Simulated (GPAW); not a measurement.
**How C absorbs and reflects light**

Wanted: where C starts to absorb, how strongly, and its refractive index.

Calculated with GPAW 26.7.0; DFT, PBE, plane-wave PAW (GPAW data sets), scalar-relativistic, RPA, optical limit.

### 1. The starting structure

The structure is cubic, space group Fd-3m (No. 227). The conventional cell has a = 3.567 Å, b = 3.567 Å, c = 3.567 Å, α = 90.00°, β = 90.00°, γ = 90.00°. C has 4 C at 1.54 Å nearest.

As a file:

```cif
data_structure
_symmetry_space_group_name_H-M 'P 1'
_symmetry_Int_Tables_number 1
_cell_length_a 2.5221
_cell_length_b 2.5221
_cell_length_c 2.5221
_cell_angle_alpha 60.000
_cell_angle_beta 60.000
_cell_angle_gamma 60.000
_cell_volume 11.34
loop_
_atom_site_label
_atom_site_type_symbol
_atom_site_fract_x
_atom_site_fract_y
_atom_site_fract_z
_atom_site_occupancy
C1 C 0.75000 0.75000 0.75000 1
C2 C 0.50000 0.50000 0.50000 1
```

### 2. Dielectric function, RPA

Local fields let the induced charge screen the field inside the cell, which as a rule lowers ε, most along directions where the density is uneven.

File df.py:

```python
from gpaw.response.df import DielectricFunction

df = DielectricFunction('full.gpw', frequencies={'type': 'nonlinear', 'domega0': 0.03, 'omega2': 8},
                        ecut=50,
                        eta=0.12,
                        nbands=14,
                        txt='df.txt')
for direction in ['x']:
    df.get_dielectric_function(xc='RPA', direction=direction, filename=f'df_{direction}.csv')
```

Command:

```bash
> OMP_NUM_THREADS=1 python df.py
```

Numbers of over 12 decimals in the logs are rounded to 6 here.

Log:

```text
Using integrator: PointIntegrator
NonLinearFrequencyDescriptor(from 0.000 to 65.973 eV, 499 points)
Nonperiodic BCs:  [False False False]
Using integrator: PointIntegrator
NonLinearFrequencyDescriptor(from 0.000 to 65.973 eV, 499 points)
Nonperiodic BCs:  [False False False]

Calculating chi0 body with:
    Ground state adapter containing:
    Number of spins: 1
    Number of kpoints: 4913
    Number of irreducible kpoints: 165
    Number of completely occupied states: 4
    Number of partially occupied states: 4

    Linear response parametrization:
    q_c: [0.0, 0.0, 0.0]
    Number of frequency points: 499
    Planewave cutoff: 50.0
    Number of bands: 14
    Number of planewaves: 15
    Broadening (eta): 0.12

Integrating chi0 body.

Symmetries of q_c:
    Direct symmetries (Uq -> q): 24
    Indirect symmetries (TUq -> q): 24
In total 48 allowed symmetries.

165 groups of equivalent kpoints. 96.641563% reduction.

Integral kind: spectral function

Calculating chi0 optical extensions with:
    Ground state adapter containing:
    Number of spins: 1
    Number of kpoints: 4913
    Number of irreducible kpoints: 165
    Number of completely occupied states: 4
    Number of partially occupied states: 4

    Linear response parametrization:
    Number of frequency points: 499
    Planewave cutoff: 50.0
    Number of bands: 14
    Number of planewaves: 15
    Broadening (eta): 0.12
Integrating chi0 head and wings.

Symmetries of q_c:
    Direct symmetries (Uq -> q): 24
    Indirect symmetries (TUq -> q): 24
In total 48 allowed symmetries.

165 groups of equivalent kpoints. 96.641563% reduction.

Integral kind: spectral function wings
```

The job ended after 5.2 s (1 thread of Arm Neoverse N1, shared host; peak memory 0.16 GiB).

Numbers from this step:

| Quantity | Value |
| --- | --- |
| electronic dielectric constant ε∞, mean over x, y and z (by symmetry where fewer were run) | 5.780 |
| main peak of Im epsilon, first axis | 11.06 eV |

Some rows of df_x.csv (energy; Re and Im without local fields; Re and Im with them):

```text
0.000000, 5.928135, 0.000000, 5.779555, -0.000000
0.429336, 5.936464, 0.004670, 5.787499, 0.004454
0.878195, 5.963244, 0.009697, 5.813036, 0.009246
1.347938, 6.011973, 0.015294, 5.859493, 0.014578
1.840057, 6.087653, 0.021777, 5.931618, 0.020749
2.356191, 6.197661, 0.029650, 6.036395, 0.028231
2.898142, 6.353384, 0.039790, 6.184593, 0.037848
3.467895, 6.573690, 0.053921, 6.394006, 0.051219
4.067647, 6.893551, 0.076123, 6.697547, 0.072166
4.699832, 7.392595, 0.119935, 7.169960, 0.113362
5.367152, 8.370161, 0.309666, 8.091711, 0.291330
6.072622, 8.422981, 2.512369, 8.155673, 2.362633
6.819608, 8.050298, 3.520617, 7.820223, 3.301399
7.611886, 9.083134, 3.450142, 8.782292, 3.227566
8.453705, 8.835710, 4.830794, 8.647480, 4.554543
9.349861, 9.377532, 5.997332, 9.225603, 5.624809
10.305790, 11.454168, 11.131449, 11.325907, 10.339325
11.327680, 0.907278, 15.317224, 1.568735, 14.923764
12.422601, -5.367890, 6.346129, -5.242386, 6.369017
13.598673, -3.443116, 9.523359, -3.087602, 9.644012
```

The Im ε, E ∥ x has structure finer than the step of the table below, so its rows give means over 0.25 eV, whole bins alone (the curve runs from 0 to 14.0 eV). Peaks (eV: height): 11.029: 23.2, 11.710: 23.1, 13.599: 9.64.

Values under the direct gap are tails of Lorentzian lines. Table of Im ε, E ∥ x by photon energy; means over each step:

photon energy (eV), Im ε, E ∥ x and a bar:
```
     0.25        0.0 
     0.50        0.0 
     0.75        0.0 
     1.00        0.0 
     1.25        0.0 
     1.50        0.0 
     1.75        0.0 
     2.00        0.0 
     2.25        0.0 
     2.50        0.0 
     2.75        0.0 
     3.00        0.0 
     3.25        0.0 
     3.50        0.1 
     3.75        0.1 
     4.00        0.1 
     4.25        0.1 
     4.50        0.1 
     4.75        0.1 
     5.00        0.2 
     5.25        0.2 
     5.50        0.5 #
     5.75        0.9 #
     6.00        2.2 ###
     6.25        1.6 ##
     6.50        2.2 ###
     6.75        3.3 #####
     7.00        2.5 ###
     7.25        3.1 ####
     7.50        3.3 #####
     7.75        3.7 #####
     8.00        3.5 #####
     8.25        4.2 ######
     8.50        4.5 ######
     8.75        4.2 ######
     9.00        5.1 #######
     9.25        5.7 ########
     9.50        5.9 ########
     9.75        6.3 #########
    10.00        6.9 ##########
    10.25        9.4 #############
    10.50       10.1 ##############
    10.75       13.0 ##################
    11.00       21.0 #############################
    11.25       17.7 #########################
    11.50       17.7 #########################
    11.75       21.5 ##############################
    12.00       13.3 ###################
    12.25        8.2 ###########
    12.50        6.2 #########
    12.75        5.8 ########
    13.00        6.1 ########
    13.25        7.2 ##########
    13.50        9.1 #############
    13.75        8.0 ###########
```

The Re ε, E ∥ x by photon energy:

```
photon energy (eV)  Re ε, E ∥ x
               0.0         5.78
               0.5         5.79
               1.0         5.82
               1.5         5.88
               2.0         5.96
               2.5         6.07
               3.0         6.22
               3.5         6.41
               4.0         6.66
               4.5         7.00
               5.0         7.50
               5.5         8.38
               6.0         8.79
               6.5         9.18
               7.0         8.10
               7.5         8.33
               8.0         8.51
               8.5         8.59
               9.0         9.40
               9.5         9.87
              10.0         11.0
              10.5         11.1
              11.0         10.8
              11.5         5.09
              12.0        -9.42
              12.5        -4.44
              13.0        -1.44
              13.5        -1.56
```

The reflectivity at normal incidence, E ∥ x has structure finer than the step of the table below, so its rows give means over 0.25 eV, whole bins alone (the curve runs from 0 to 14.0 eV). Peaks (eV: height): 11.103: 53.4, 11.944: 64.9.

The reflectivity at normal incidence, E ∥ x by photon energy; means over each step:

photon energy (eV), reflectivity at normal incidence, E ∥ x (%) and a bar from the least value:
```
     0.25       17.0 
     0.50       17.0 
     0.75       17.1 
     1.00       17.1 
     1.25       17.2 
     1.50       17.3 
     1.75       17.4 
     2.00       17.5 
     2.25       17.7 
     2.50       17.9 #
     2.75       18.1 #
     3.00       18.3 #
     3.25       18.5 #
     3.50       18.8 #
     3.75       19.1 #
     4.00       19.5 ##
     4.25       19.9 ##
     4.50       20.4 ##
     4.75       20.9 ##
     5.00       21.6 ###
     5.25       22.5 ###
     5.50       23.7 ####
     5.75       25.0 #####
     6.00       25.4 #####
     6.25       24.2 ####
     6.50       26.3 ######
     6.75       26.0 ######
     7.00       24.5 #####
     7.25       26.5 ######
     7.50       25.9 ######
     7.75       26.8 ######
     8.00       26.4 ######
     8.25       28.1 #######
     8.50       27.8 #######
     8.75       28.1 #######
     9.00       29.8 ########
     9.25       30.4 ########
     9.50       31.1 #########
     9.75       31.9 #########
    10.00       33.7 ###########
    10.25       37.3 #############
    10.50       37.9 #############
    10.75       42.0 ################
    11.00       50.2 #####################
    11.25       50.2 #####################
    11.50       48.1 ####################
    11.75       59.1 ###########################
    12.00       64.6 ##############################
    12.25       62.6 #############################
    12.50       55.1 ########################
    12.75       46.8 ###################
    13.00       40.3 ###############
    13.25       38.7 ##############
    13.50       45.2 ##################
    13.75       53.9 #######################
```

Refractive index n and extinction k against photon energy:

```
photon energy (eV)     n        k
               0.0  2.40        0
               0.5  2.41  0.00108
               1.0  2.41  0.00219
               1.5  2.42  0.00338
               2.0  2.44  0.00470
               2.5  2.46  0.00620
               3.0  2.49  0.00801
               3.5  2.53   0.0103
               4.0  2.58   0.0134
               4.5  2.65   0.0183
               5.0  2.74   0.0280
               5.5  2.90   0.0817
               6.0  2.99    0.413
               6.5  3.05    0.358
               7.0  2.88    0.421
               7.5  2.94    0.538
               8.0  2.97    0.563
               8.5  3.03    0.749
               9.0  3.17    0.808
               9.5  3.27    0.891
              10.0  3.45    0.974
              10.5  3.61     1.37
              11.0  4.20     2.62
              11.5  3.40     2.54
              12.0  1.81     3.56
              12.5  1.26     2.45
              13.0  1.53     1.95
              13.5  1.98     2.34
```

The Im ε, E ∥ x has structure finer than the step of the table below, so its rows give means over 0.25 eV, whole bins alone (the curve runs from 0 to 14.0 eV). Peaks (eV: height): without local fields 11.029: 24.6, 11.710: 23.0, 13.599: 9.52; with local fields 11.029: 23.2, 11.710: 23.1, 13.599: 9.64.

Values under the direct gap are tails of Lorentzian lines. Table of Im ε, E ∥ x by photon energy; means over each step:

```
photon energy (eV)  without local fields  with local fields
              0.25               0.00271            0.00259
              0.50               0.00545            0.00520
              0.75               0.00824            0.00786
              1.00                0.0111             0.0106
              1.25                0.0141             0.0134
              1.50                0.0172             0.0164
              1.75                0.0205             0.0196
              2.00                0.0241             0.0230
              2.25                0.0279             0.0266
              2.50                0.0321             0.0306
              2.75                0.0368             0.0350
              3.00                0.0420             0.0400
              3.25                0.0480             0.0456
              3.50                0.0549             0.0522
              3.75                0.0632             0.0599
              4.00                0.0731             0.0694
              4.25                0.0857             0.0812
              4.50                 0.102             0.0969
              4.75                 0.126              0.119
              5.00                 0.164              0.154
              5.25                 0.243              0.228
              5.50                 0.511              0.481
              5.75                 0.952              0.890
              6.00                  2.34               2.19
              6.25                  1.74               1.64
              6.50                  2.40               2.24
              6.75                  3.56               3.33
              7.00                  2.68               2.49
              7.25                  3.36               3.14
              7.50                  3.46               3.26
              7.75                  3.98               3.71
              8.00                  3.77               3.50
              8.25                  4.49               4.18
              8.50                  4.76               4.49
              8.75                  4.51               4.23
              9.00                  5.48               5.09
              9.25                  6.09               5.66
              9.50                  6.27               5.91
              9.75                  6.68               6.30
             10.00                  7.40               6.87
             10.25                  10.1               9.36
             10.50                  10.8               10.1
             10.75                  14.1               13.0
             11.00                  22.3               21.0
             11.25                  18.2               17.7
             11.50                  18.3               17.7
             11.75                  21.2               21.5
             12.00                  12.8               13.3
             12.25                  8.01               8.16
             12.50                  6.23               6.23
             12.75                  5.87               5.81
             13.00                  6.14               6.06
             13.25                  7.33               7.21
             13.50                  9.04               9.08
             13.75                  7.86               8.02
```

Optical constants at common wavelengths, from n + ik = √ε:

```
wavelength (nm)     n      k  R (%)     1/α
            800  2.43  0.004   17.3   18 µm
            633  2.44  0.005   17.5   11 µm
            450  2.48  0.007   18.1  5.1 µm
            405  2.50  0.008   18.3  3.9 µm
            365  2.52  0.010   18.7  3.0 µm
            248  2.74  0.028   21.6  706 nm
            193  3.03  0.312   25.8   49 nm
```

Below the direct gap, k and the depth come from the tails of the Lorentzian lines, not from transitions.

Rows near the edge hang on the gap, which this functional as a rule makes too small, and phonon-assisted absorption is left out.

### 3. Results

| Item | Value |
| --- | --- |
| electronic dielectric constant ε∞, mean over x, y and z (by symmetry where fewer were run) (RPA) | 5.78 |
| main peak of Im epsilon, first axis | 11.1 eV |

What this shows: At this level (PBE, RPA) C has ε∞ = 5.78 and n = 2.41 at 1550 nm, and Im ε peaks at 11.1 eV. Local fields change the static value along x from 5.93 to 5.78 (-3 %). Distinct maxima of Im ε, read by a parabola through the highest points, lie at 6.74 eV (3.6), 11.06 eV (24), 11.70 eV (23) and 13.58 eV (9.7). Excitons and phonon-assisted transitions are missing; PBE gaps are as a rule too small, which pulls the onset down and ε∞ up. The sum runs over mesh points, so small or evenly spaced maxima can still be ripples of the mesh.

[Machine, clock and banner lines and Python warnings are left out of the logs.]

[Logs are printed without paths, hosts, clocks, repeated set-up lines and the standing remarks that a program may print on its own settings, such as how far it seeks lower states.]

[Hosts, paths, dates, database ids (printed as entryN), source tags and the programs' standing remarks are cut or masked in the printed files.]
